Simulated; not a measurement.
## ZnSe (Stilleite, F-43m): ε∞ against volume, fitted and tested on a withheld row

System: ZnSe (Stilleite, F-43m), 1 Zn and 1 Se in the cell. From the study “Phonons of ZnSe (Stilleite, F-43m) against volume”.

Method: DFT PBE, scalar-relativistic, plane waves, PAW; PAW set soft_1. Settings shared by all rows: cutoff 420 eV. Only the zone centre was solved, so an instability at another wavevector cannot show here.

Each row is one cell with its response, relaxed at fixed volume as far as symmetry leaves anything free; energies are extrapolated to zero smearing, and E0 is that at rest; shape and atoms are relaxed in each cell where symmetry leaves them free.

Computed values, one withheld:

```tsv
volume (Å³/atom)	ε∞
21.194	7.1019
21.665	7.1391
22.136	7.1834
22.607	7.2349
23.078	7.2946
23.313	7.3272
23.549	7.3616
24.02	7.4371
24.491	?
24.962	7.6144
```

Q: Choose a law, fit it, and give the withheld ε∞ (volume = 24.491 Å³/atom).

**Law.** No simple law fixes how ε∞ follows the volume; over a few percent its logarithm is smooth, so a cubic in u = ln(V/23.313) is fitted. In symbols, ln ε∞ = c0 + c1 u + c2 u² + c3 u³.

**Fit.** Least squares on 9 rows gives c0 = 1.99157, c1 = 0.454731, c2 = 1.47654 and c3 = 1.43313.

```tsv
volume (Å³/atom)	ln ε∞	computed	fit	computed − fit
21.194	1.9604	7.1019	7.10220	-0.00030
21.665	1.9656	7.1391	7.13922	-0.00012
22.136	1.9718	7.1834	7.18342	-0.00002
22.607	1.9789	7.2349	7.23508	-0.00018
23.078	1.9871	7.2946	7.29444	0.00016
23.313	1.9916	7.3272	7.32703	0.00017
23.549	1.9963	7.3616	7.36178	-0.00018
24.02	2.0065	7.4371	7.43733	-0.00023
24.962	2.0300	7.6144	7.61410	0.00030
```

At u = 0 the slope d ln ε∞ / d ln V is 0.455, so ε∞ rises as the cell expands.

**Prediction.** At volume = 24.491 Å³/atom, the fit gives ln ε∞ = 2.0177, so the law predicts 7.52135. The computed value is 7.5211, 0.00025 below the prediction (under 0.1 % of it). The row lies between fitted rows, so this is an interpolation.

Measured cost of this study's runs, whether or not they are used above (PBE, ZnSe, 2 atoms, cutoff 420 eV), all on 4 threads of AMD EPYC 7B13 (Zen 3), shared host:

| run | k-mesh | runs | wall time |
| --- | --- | --- | --- |
| cell relaxation | 8×8×8 | 1 | 2.7 s |
| cell relaxation | 12×12×12 | 1 | 2.8 s |
| DFPT phonons and Raman tensors | 12×12×12 | 1 | 3.8 min |
| SCF | 12×12×12 | 9 | 1.3 to 1.5 s each |
| DFPT phonons | 12×12×12 | 9 | 40 to 45 s each |

[Logs are printed without paths, hosts, clocks, repeated set-up lines and the standing remarks that a program may print on its own settings, such as how far it seeks lower states.]

[Hosts, paths, dates, database ids (printed as entryN), source tags and the programs' standing remarks are cut or masked in the printed files.]
